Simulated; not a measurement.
# Rb2PtF6 (P-3m1): the host for defect calculations, part 2 of 3

Before any defect goes in: Rb2PtF6 (P-3m1) at rest, and how it screens a charge.

Plane-wave PAW DFPT, PBEsol; dielectric tensors, Born charges and zone-centre modes of the host; PAW set soft_1 (the session's first sound run).

So far. Step 2 (Dielectric tensors of the host): The principal values of the electronic dielectric tensor are 2.36, 2.49 and 2.49. The principal values of the static dielectric tensor are 6.36, 6.36 and 7.28.

### 3. Defect free supercell relaxed in its symmetry

This cell, the one that will hold the defects, is built from the relaxed host. Its coarser k-points can move the atoms a little, so it is relaxed from the symmetric sites, as the reference for the test of stability.

This step: plane-wave PAW DFT, PBEsol; relaxation of the defect-free supercell in its symmetry; PAW set soft_1.

System of this step: Rb2PtF6 (P-3m1). Symmetry: P-3m1, No. 164, trigonal system. Conventional cell: a = 5.948 Å, b = 5.948 Å, c = 4.812 Å, α = 90.00°, β = 90.00°, γ = 120.00°. Nearest to Rb lie 12 F at 2.99 to 3.02 Å. Nearest to Pt lie 6 F at 1.95 Å. Nearest to F lie 1 Pt at 1.95 Å and 4 Rb at 2.99 to 3.02 Å. Nearest to F lie 1 Pt at 1.95 Å and 4 Rb at 2.99 to 3.02 Å. Farther neighbours and most contacts between anions are not listed.

pristine.symmetric/input.yaml reads:

```yaml
crystal:
  lattice:
    - [-8.9217034394, 5.1509479403, 4.81179522]
    - [8.9217034394, -5.1509479403, 4.81179522]
    - [2.9739011799, 5.1509478824, -4.81179522]
  atoms:
    - { symbol: Rb, position: [0.1908979108, 0.0242312441, 0.5] }
    - { symbol: Rb, position: [0.1908979108, 0.5242312441, 0.0] }
    - { symbol: Rb, position: [0.6908979108, 0.0242312441, 0.0] }
    - { symbol: Rb, position: [0.6908979108, 0.5242312441, 0.5] }
    - { symbol: Rb, position: [0.3091020892, 0.4757687559, 0.5] }
    - { symbol: Rb, position: [0.3091020892, 0.9757687559, 0.0] }
    - { symbol: Rb, position: [0.8091020892, 0.4757687559, 0.0] }
    - { symbol: Rb, position: [0.8091020892, 0.9757687559, 0.5] }
    - { symbol: Pt, position: [0.0, 0.0, 0.0] }
    - { symbol: Pt, position: [0.0, 0.5, 0.5] }
    - { symbol: Pt, position: [0.5, 0.0, 0.5] }
    - { symbol: Pt, position: [0.5, 0.5, 0.0] }
    - { symbol: F, position: [0.4699147113, 0.3109678851, 0.0] }
    - { symbol: F, position: [0.4699147113, 0.8109678851, 0.5] }
    - { symbol: F, position: [0.9699147113, 0.3109678851, 0.5] }
    - { symbol: F, position: [0.9699147113, 0.8109678851, 0.0] }
    - { symbol: F, position: [0.231494472, 0.3109678851, 0.7615797607] }
    - { symbol: F, position: [0.231494472, 0.8109678851, 0.2615797607] }
    - { symbol: F, position: [0.731494472, 0.3109678851, 0.2615797607] }
    - { symbol: F, position: [0.731494472, 0.8109678851, 0.7615797607] }
    - { symbol: F, position: [0.4699147113, 0.0493881244, 0.7384202393] }
    - { symbol: F, position: [0.4699147113, 0.5493881244, 0.2384202393] }
    - { symbol: F, position: [0.9699147113, 0.0493881244, 0.2384202393] }
    - { symbol: F, position: [0.9699147113, 0.5493881244, 0.7384202393] }
    - { symbol: F, position: [0.0300852887, 0.1890321149, 0.0] }
    - { symbol: F, position: [0.0300852887, 0.6890321149, 0.5] }
    - { symbol: F, position: [0.5300852887, 0.1890321149, 0.5] }
    - { symbol: F, position: [0.5300852887, 0.6890321149, 0.0] }
    - { symbol: F, position: [0.268505528, 0.1890321149, 0.2384202393] }
    - { symbol: F, position: [0.268505528, 0.6890321149, 0.7384202393] }
    - { symbol: F, position: [0.768505528, 0.1890321149, 0.7384202393] }
    - { symbol: F, position: [0.768505528, 0.6890321149, 0.2384202393] }
    - { symbol: F, position: [0.0300852887, 0.4506118756, 0.2615797607] }
    - { symbol: F, position: [0.0300852887, 0.9506118756, 0.7615797607] }
    - { symbol: F, position: [0.5300852887, 0.4506118756, 0.7615797607] }
    - { symbol: F, position: [0.5300852887, 0.9506118756, 0.2615797607] }
basis:
  ecutwfc: 420
  xc_grid: 2
hamiltonian:
  xc: pbesol
  pseudopotentials: { kind: paw, paw: { folder: soft_1 }, xc_functional: pbe }
kpoints:
  mp_grid: { grid: [1, 1, 1] }
scf:
  occupations: { method: fermi_dirac, width: 0.01 }
  max_iter: 100
  lower_state_search: "off"
output:
  forces: true
relax:
  f_tol: 0.015
  max_steps: 60
  escape_saddle: false
checkpoint:
  write: "../pristine.symmetric.run"
  compress: false
  write_wavefunctions: false
  write_every: 100000
```

The run is started by

```sh
$ dft run input.yaml --threads 8 --pin off --max-ram 17899MiB --backend cpu --events-out ev --progress --plain --runs-dir out
```

Numbers of over 12 decimals in the logs are rounded to 6 here.

What it wrote:

```text
[...]
Crystal: 36 atoms, lattice volume = 589.672 Å³
Basis set: ecut = 420 eV, 11481 PW (Γ), exchange–correlation on 160×160×108 points (8 copies of the dense FFT grid, shifted against one another)
Bands: 192, of which v1, the nominal top of the filled ones, is band 156 counted from 1 (155 counted from 0)
Symmetry: 16 space group operations
[...]
k-points: 1
[...]
SCF iter   1: F=—  HF=-94528.958268 eV  |F-HF|=—  |Δ(HF+E_count)|=         —  Δρ=1.38e-1  dr2=8.70e1  ethr=3.10e-3  ⟨swp⟩=6.0  Hψ=738  notcnv=0  defer=8
[...]
SCF iter  10: F=-94499.173893 eV  HF=-94499.173893 eV  |F-HF|=5.59e-7  |Δ(HF+E_count)|=   7.09e-6  Δρ=9.62e-6  dr2=5.35e-7  ethr=1.80e-9  ⟨swp⟩=4.0  Hψ=530  notcnv=0
SCF 1 converged in 10 iterations: F = -94499.173893 eV  dr2 = 5.35e-7
[...]
relax step   1: F+E_penalty+E_count = -94499.17389339 eV  Δ(F+E_penalty+E_count) = +0.000e0 eV  max|allowed force component| = 1.226e-2 eV/Å  Δτ_max = 0.0000 Å  (10 SCF iters, dr2 threshold 5.63e-6 eV, accepted)
[...]
iter 1 solved again at ethr=1.70e-10 eV; its pass at ethr=3.10e-3 eV (dr2=5.31e-7 eV) is discarded
[...]
SCF iter   3: F=-94499.173894 eV  HF=-94499.173893 eV  |F-HF|=4.58e-8  |Δ(HF+E_count)|=   2.99e-7  Δρ=3.33e-6  dr2=6.68e-8  ethr=3.21e-11  ⟨swp⟩=4.0  Hψ=556  notcnv=0
SCF 2 converged in 3 iterations: F = -94499.173894 eV  dr2 = 6.68e-8
relax step   2: F+E_penalty+E_count = -94499.17389355 eV  Δ(F+E_penalty+E_count) = -1.605e-7 eV  max|allowed force component| = 1.229e-2 eV/Å  Δτ_max = 0.0000 Å  (3 SCF iters, accepted)
SCF converged after 3 iterations
Free energy (F): -94499.173894 eV
[...]
Internal energy: -94499.173894 eV  (E = F + TS)
E sigma→0 (E₀):  -94499.173894 eV
Fermi energy:    5.597808 eV
[...]
--- Forces (eV/Å), atoms counted from 1 ---
  atom   1  Rb    -0.00112399     0.00064894    -0.00545540
  atom   2  Rb    -0.00112399     0.00064894    -0.00545540
  atom   3  Rb    -0.00112399     0.00064894    -0.00545540
  atom   4  Rb    -0.00112399     0.00064894    -0.00545540
  atom   5  Rb     0.00112399    -0.00064894     0.00545540
  atom   6  Rb     0.00112399    -0.00064894     0.00545540
  atom   7  Rb     0.00112399    -0.00064894     0.00545540
  atom   8  Rb     0.00112399    -0.00064894     0.00545540
  atom   9  Pt    -0.00000000    -0.00000000    -0.00000000
  atom  10  Pt    -0.00000000    -0.00000000    -0.00000000
  atom  11  Pt     0.00000000     0.00000000    -0.00000000
  atom  12  Pt    -0.00000000     0.00000000    -0.00000000
  atom  13  F      0.00543688    -0.00313898    -0.01228671
  atom  14  F      0.00543688    -0.00313898    -0.01228671
  atom  15  F      0.00543688    -0.00313898    -0.01228671
  atom  16  F      0.00543688    -0.00313898    -0.01228671
  atom  17  F     -0.00722056     0.00714507    -0.00044234
  atom  18  F     -0.00722056     0.00714507    -0.00044234
  atom  19  F     -0.00722056     0.00714507    -0.00044234
  atom  20  F     -0.00722056     0.00714507    -0.00044234
  atom  21  F     -0.00979809     0.00268065    -0.00044234
  atom  22  F     -0.00979809     0.00268065    -0.00044234
  atom  23  F     -0.00979809     0.00268065    -0.00044234
  atom  24  F     -0.00979809     0.00268065    -0.00044234
  atom  25  F     -0.00543688     0.00313898     0.01228671
  atom  26  F     -0.00543688     0.00313898     0.01228671
  atom  27  F     -0.00543688     0.00313898     0.01228671
  atom  28  F     -0.00543688     0.00313898     0.01228671
  atom  29  F      0.00722056    -0.00714507     0.00044234
  atom  30  F      0.00722056    -0.00714507     0.00044234
  atom  31  F      0.00722056    -0.00714507     0.00044234
  atom  32  F      0.00722056    -0.00714507     0.00044234
  atom  33  F      0.00979809    -0.00268065     0.00044234
  atom  34  F      0.00979809    -0.00268065     0.00044234
  atom  35  F      0.00979809    -0.00268065     0.00044234
  atom  36  F      0.00979809    -0.00268065     0.00044234
  max |Σ_I F_I| component: 3.48e-17 eV/Å
--- Relaxed structure (2 steps of the walk, 2 accepted, 0 SCFs on fresh bases) ---
  F+E_penalty+E_count = -94499.17389355 eV   max|allowed force component| = 1.229e-2 eV/Å
  atoms:
    - { symbol: Rb, position: [0.190898, 0.024231, 0.5] }
    - { symbol: Rb, position: [0.190898, 0.524231, 0.0] }
    - { symbol: Rb, position: [0.6908979108, 0.024231, 0.0] }
    - { symbol: Rb, position: [0.6908979108, 0.5242312441, 0.5] }
    - { symbol: Rb, position: [0.3091020892, 0.475769, 0.5] }
    - { symbol: Rb, position: [0.309102, 0.975769, 0.0] }
    - { symbol: Rb, position: [0.8091020892, 0.4757687559, 0.0] }
    - { symbol: Rb, position: [0.809102, 0.975769, 0.500000] }
    - { symbol: Pt, position: [0.0, 0.0, 0.0] }
    - { symbol: Pt, position: [4.323477847190113e-18, 0.5, 0.500000] }
    - { symbol: Pt, position: [0.5, -2.7755575615628914e-17, 0.5] }
    - { symbol: Pt, position: [0.5, 0.5, 0.0] }
    - { symbol: F, position: [0.469915, 0.310968, 6.938893903907228e-17] }
    - { symbol: F, position: [0.469915, 0.810968, 0.5] }
    - { symbol: F, position: [0.9699147113, 0.310968, 0.500000] }
    - { symbol: F, position: [0.969915, 0.810968, 1.1102230246251565e-16] }
    - { symbol: F, position: [0.231494472, 0.310968, 0.7615797607] }
    - { symbol: F, position: [0.231494472, 0.810968, 0.261580] }
    - { symbol: F, position: [0.731494472, 0.310968, 0.261580] }
    - { symbol: F, position: [0.731494, 0.8109678851, 0.761580] }
    - { symbol: F, position: [0.4699147113, 0.049388, 0.7384202393] }
    - { symbol: F, position: [0.469915, 0.549388, 0.238420] }
    - { symbol: F, position: [0.9699147113, 0.049388, 0.238420] }
    - { symbol: F, position: [0.969915, 0.549388, 0.738420] }
    - { symbol: F, position: [0.030085, 0.1890321149, -1.3877787807814457e-17] }
    - { symbol: F, position: [0.030085, 0.689032, 0.500000] }
    - { symbol: F, position: [0.530085, 0.189032, 0.500000] }
    - { symbol: F, position: [0.530085, 0.689032, 1.3877787807814457e-17] }
    - { symbol: F, position: [0.268506, 0.1890321149, 0.238420] }
    - { symbol: F, position: [0.268506, 0.6890321149, 0.738420] }
    - { symbol: F, position: [0.768505528, 0.189032, 0.738420] }
    - { symbol: F, position: [0.768506, 0.689032, 0.238420] }
    - { symbol: F, position: [0.030085, 0.450612, 0.2615797607] }
    - { symbol: F, position: [0.030085, 0.950612, 0.761580] }
    - { symbol: F, position: [0.530085, 0.450612, 0.761580] }
    - { symbol: F, position: [0.530085, 0.950612, 0.2615797607] }
```

It took 4.4 s on 8 threads of Arm Neoverse N1, shared host; peak memory 0.79 GiB.

Hardly anything moved in the relaxation; the energy changed by under 0.2 meV an atom.

### 4. Defect free supercell relaxed from displaced atoms

This step: plane-wave PAW DFT, PBEsol; relaxation of the defect-free supercell from random displacements, a test of the host's stability; PAW set soft_1.

pristine.rattled/input.yaml, as its differences from pristine.symmetric/input.yaml of step 3:

```diff
@@ -58,6 +58,6 @@
   f_tol: 0.015
-  max_steps: 60
-  escape_saddle: false
+  max_steps: 120
+  random_displacement: { amplitude: 0.06, seed: 5093 }
 checkpoint:
-  write: "../pristine.symmetric.run"
+  write: "../pristine.rattled.run"
   compress: false
```

What it wrote:

```text
[...]
Crystal: 36 atoms, lattice volume = 589.672 Å³
Basis set: ecut = 420 eV, 11481 PW (Γ), exchange–correlation on 160×160×108 points (8 copies of the dense FFT grid, shifted against one another)
Bands: 192, of which v1, the nominal top of the filled ones, is band 156 counted from 1 (155 counted from 0)
Symmetry: 1 space group operations
k-points: 1
[...]
SCF iter   1: F=—  HF=-94528.446768 eV  |F-HF|=—  |Δ(HF+E_count)|=         —  Δρ=1.38e-1  dr2=8.79e1  ethr=3.10e-3  ⟨swp⟩=6.0  Hψ=739  notcnv=0  defer=14
[...]
SCF iter  12: F=-94498.512190 eV  HF=-94498.512190 eV  |F-HF|=2.56e-7  |Δ(HF+E_count)|=   1.61e-6  Δρ=8.79e-6  dr2=3.24e-7  ethr=1.80e-9  ⟨swp⟩=2.0  Hψ=637  notcnv=0
SCF 1 converged in 12 iterations: F = -94498.512190 eV  dr2 = 3.24e-7
[...]
relax step   1: F+E_penalty+E_count = -94498.51218983 eV  Δ(F+E_penalty+E_count) = +0.000e0 eV  max|allowed force component| = 2.570e0 eV/Å  Δτ_max = 0.0000 Å  (12 SCF iters, dr2 threshold 5.63e-6 eV, accepted)
[... the SCF cycles and remarks between the steps are left out from here to the last step ...]
relax step   2: F+E_penalty+E_count = -94499.04836989 eV  Δ(F+E_penalty+E_count) = -5.362e-1 eV  max|allowed force component| = 9.106e-1 eV/Å  Δτ_max = 0.1574 Å  (8 SCF iters, dr2 threshold 1.00e-4 eV, accepted)
relax step   3: F+E_penalty+E_count = -94499.17295628 eV  Δ(F+E_penalty+E_count) = -1.246e-1 eV  max|allowed force component| = 2.397e-2 eV/Å  Δτ_max = 0.0996 Å  (7 SCF iters, dr2 threshold 5.18e-5 eV, accepted)
relax step   4: F+E_penalty+E_count = -94499.17296041 eV  Δ(F+E_penalty+E_count) = -4.129e-6 eV  max|allowed force component| = 2.417e-2 eV/Å  Δτ_max = 0.0000 Å  (5 SCF iters, accepted)
relax step   5: F+E_penalty+E_count = -94499.16342990 eV  Δ(F+E_penalty+E_count) = +9.531e-3 eV  max|allowed force component| = 5.817e-2 eV/Å  Δτ_max = 0.0491 Å  (8 SCF iters, rejected (line search))
SCF iter   1: F=—  HF=-94499.186832 eV  |F-HF|=—  |Δ(HF+E_count)|=         —  Δρ=5.39e-3  dr2=4.78e-2  ethr=1.61e-4  ⟨swp⟩=3.0  Hψ=323  notcnv=0  defer=28
[...]
SCF iter   8: F=-94499.174372 eV  HF=-94499.174372 eV  |F-HF|=3.49e-8  |Δ(HF+E_count)|=   1.24e-7  Δρ=4.10e-6  dr2=7.12e-8  ethr=3.21e-11  ⟨swp⟩=4.0  Hψ=607  notcnv=0
SCF 6 converged in 8 iterations: F = -94499.174372 eV  dr2 = 7.12e-8
relax step   6: F+E_penalty+E_count = -94499.17437185 eV  Δ(F+E_penalty+E_count) = -1.411e-3 eV  max|allowed force component| = 7.783e-3 eV/Å  Δτ_max = 0.0152 Å  (8 SCF iters, accepted)
SCF converged after 8 iterations
Free energy (F): -94499.174372 eV
[...]
Internal energy: -94499.174372 eV  (E = F + TS)
E sigma→0 (E₀):  -94499.174372 eV
Fermi energy:    5.603326 eV
[...]
--- Forces (eV/Å), atoms counted from 1 ---
  atom   1  Rb    -0.00241318     0.00087227    -0.00046615
  atom   2  Rb    -0.00064815     0.00352258     0.00083629
  atom   3  Rb     0.00081353     0.00120390     0.00154739
  atom   4  Rb    -0.00384105    -0.00180486    -0.00198828
  atom   5  Rb     0.00150131    -0.00324295    -0.00071953
  atom   6  Rb     0.00127022     0.00216274     0.00204063
  atom   7  Rb     0.00179527     0.00049346    -0.00067985
  atom   8  Rb     0.00055612    -0.00272109    -0.00253709
  atom   9  Pt    -0.00020506     0.00143592     0.00675053
  atom  10  Pt    -0.00001167    -0.00778302    -0.00214512
  atom  11  Pt     0.00128518     0.00078271    -0.00132332
  atom  12  Pt    -0.00361352     0.00759266    -0.00409563
  atom  13  F      0.00245497    -0.00106610     0.00350055
  atom  14  F     -0.00037664     0.00085050    -0.00104236
  atom  15  F     -0.00067754     0.00376434     0.00170228
  atom  16  F      0.00125491    -0.00049019     0.00147669
  atom  17  F      0.00253071    -0.00310645    -0.00132252
  atom  18  F      0.00104220    -0.00006337     0.00089912
  atom  19  F     -0.00205403     0.00431984     0.00063843
  atom  20  F      0.00377289    -0.00195063    -0.00284014
  atom  21  F      0.00213293    -0.00660460     0.00055401
  atom  22  F      0.00222973    -0.00224578     0.00159520
  atom  23  F      0.00167963    -0.00000693    -0.00017970
  atom  24  F      0.00111880    -0.00341002    -0.00117418
  atom  25  F      0.00129498     0.00012555    -0.00179176
  atom  26  F     -0.00028859    -0.00175368    -0.00262331
  atom  27  F     -0.00144607     0.00169728    -0.00175179
  atom  28  F      0.00057334    -0.00361716     0.00192686
  atom  29  F     -0.00097657    -0.00298085    -0.00121353
  atom  30  F     -0.00077232     0.00134231     0.00050762
  atom  31  F     -0.00471666     0.00359780     0.00122956
  atom  32  F      0.00192033    -0.00253289     0.00143239
  atom  33  F     -0.00131258     0.00075410     0.00043716
  atom  34  F     -0.00209192     0.00404963     0.00007268
  atom  35  F     -0.00173177     0.00474831     0.00109750
  atom  36  F     -0.00203923     0.00205889    -0.00034402
  max |Σ_I F_I| component: 1.05e-5 eV/Å
--- Relaxed structure (6 steps of the walk, 5 accepted, 0 SCFs on fresh bases) ---
  F+E_penalty+E_count = -94499.17437185 eV   max|allowed force component| = 7.783e-3 eV/Å
  atoms:
    - { symbol: Rb, position: [0.189688, 0.022751, 0.497850] }
    - { symbol: Rb, position: [0.189521, 0.522687, -0.002337] }
    - { symbol: Rb, position: [0.689513, 0.022622, -0.002330] }
    - { symbol: Rb, position: [0.689950, 0.522996, 0.498106] }
    - { symbol: Rb, position: [0.308820, 0.475121, 0.497934] }
    - { symbol: Rb, position: [0.308467, 0.975084, -0.002315] }
    - { symbol: Rb, position: [0.808660, 0.475160, -0.002217] }
    - { symbol: Rb, position: [0.808842, 0.975317, 0.497934] }
    - { symbol: Pt, position: [-0.001066, -0.001318, -0.002226] }
    - { symbol: Pt, position: [-0.000553, 0.499209, 0.497947] }
    - { symbol: Pt, position: [0.499269, -0.000848, 0.497768] }
    - { symbol: Pt, position: [0.498975, 0.498684, -0.002172] }
    - { symbol: F, position: [0.467618, 0.308805, -0.002830] }
    - { symbol: F, position: [0.468557, 0.809736, 0.497555] }
    - { symbol: F, position: [0.967643, 0.309089, 0.497200] }
    - { symbol: F, position: [0.967894, 0.809102, -0.002345] }
    - { symbol: F, position: [0.230577, 0.309820, 0.759383] }
    - { symbol: F, position: [0.230707, 0.809830, 0.259439] }
    - { symbol: F, position: [0.731039, 0.310640, 0.259652] }
    - { symbol: F, position: [0.730519, 0.809576, 0.759168] }
    - { symbol: F, position: [0.469785, 0.048482, 0.736776] }
    - { symbol: F, position: [0.469184, 0.547894, 0.236537] }
    - { symbol: F, position: [0.969050, 0.048012, 0.236357] }
    - { symbol: F, position: [0.969872, 0.548833, 0.736789] }
    - { symbol: F, position: [0.030007, 0.188260, -0.002149] }
    - { symbol: F, position: [0.031190, 0.689285, 0.498619] }
    - { symbol: F, position: [0.530003, 0.188588, 0.497950] }
    - { symbol: F, position: [0.530336, 0.688566, -0.001408] }
    - { symbol: F, position: [0.267399, 0.187799, 0.236356] }
    - { symbol: F, position: [0.267836, 0.687822, 0.736218] }
    - { symbol: F, position: [0.767799, 0.188499, 0.736146] }
    - { symbol: F, position: [0.767392, 0.687472, 0.236269] }
    - { symbol: F, position: [0.029064, 0.449596, 0.259165] }
    - { symbol: F, position: [0.028742, 0.949362, 0.759096] }
    - { symbol: F, position: [0.528666, 0.449407, 0.759021] }
    - { symbol: F, position: [0.528864, 0.949839, 0.258887] }
```

It took 15 s on 8 threads; peak memory 0.79 GiB; 1.7 min of CPU time.

Step by step:

```csv
step,energy less that of the first step (eV),largest force component (eV/Å)
1,0.0000,2.5704
2,-0.5362,0.9106
3,-0.6608,0.0240
4,-0.6608,0.0242
5,-0.6512,0.0582
6,-0.6622,0.0078
```

Relaxation step 5 was tried and not accepted.

The atoms that moved most (Å, from the sites as typed, ahead of the random displacement, the mean shift of all atoms taken out):

```csv
atom,dx,dy,dz,length
F26,-0.003,0.007,0.012,0.014
F15,0.004,-0.006,-0.008,0.011
F13,0.001,-0.005,-0.009,0.011
F16,0.003,-0.003,-0.009,0.010
F28,-0.002,0.006,0.004,0.008
F36,0.004,-0.006,0.002,0.008
F25,-0.004,0.003,0.005,0.007
F21,-0.003,0.006,0.002,0.007
```

Final coordinates:

```
Rb Pt F
1.0
    -8.92170    5.15095    4.81180
     8.92170   -5.15095    4.81180
     2.97390    5.15095   -4.81180
Rb Pt F
8 4 24
Direct
  0.18969 0.02275 0.49785
  0.18952 0.52269 0.99766
  0.68951 0.02262 0.99767
  0.68995 0.52300 0.49811
  0.30882 0.47512 0.49793
  0.30847 0.97508 0.99768
  0.80866 0.47516 0.99778
  0.80884 0.97532 0.49793
  0.99893 0.99868 0.99777
  0.99945 0.49921 0.49795
  0.49927 0.99915 0.49777
  0.49897 0.49868 0.99783
  0.46762 0.30881 0.99717
  0.46856 0.80974 0.49756
  0.96764 0.30909 0.49720
  0.96789 0.80910 0.99765
  0.23058 0.30982 0.75938
  0.23071 0.80983 0.25944
  0.73104 0.31064 0.25965
  0.73052 0.80958 0.75917
  0.46979 0.04848 0.73678
  0.46918 0.54789 0.23654
  0.96905 0.04801 0.23636
  0.96987 0.54883 0.73679
  0.03001 0.18826 0.99785
  0.03119 0.68928 0.49862
  0.53000 0.18859 0.49795
  0.53034 0.68857 0.99859
  0.26740 0.18780 0.23636
  0.26784 0.68782 0.73622
  0.76780 0.18850 0.73615
  0.76739 0.68747 0.23627
  0.02906 0.44960 0.25917
  0.02874 0.94936 0.75910
  0.52867 0.44941 0.75902
  0.52886 0.94984 0.25889
```

The relaxation ends 18 meV an atom lower than the displaced start, with a largest force component of 0.0078 eV/Å.

(Continued in part 3 of 3.)

[Logs are printed without paths, hosts, clocks, repeated set-up lines and the standing remarks that a program may print on its own settings, such as how far it seeks lower states.]

[Hosts, paths, dates, database ids (printed as entryN), source tags and the programs' standing remarks are cut or masked in the printed files.]

[Runs of the host that timed out are not shown.]

[For some hosts the program warned that the k-mesh of the response run may be too coarse for force constants and the static dielectric constant; such warnings are not always shown.]
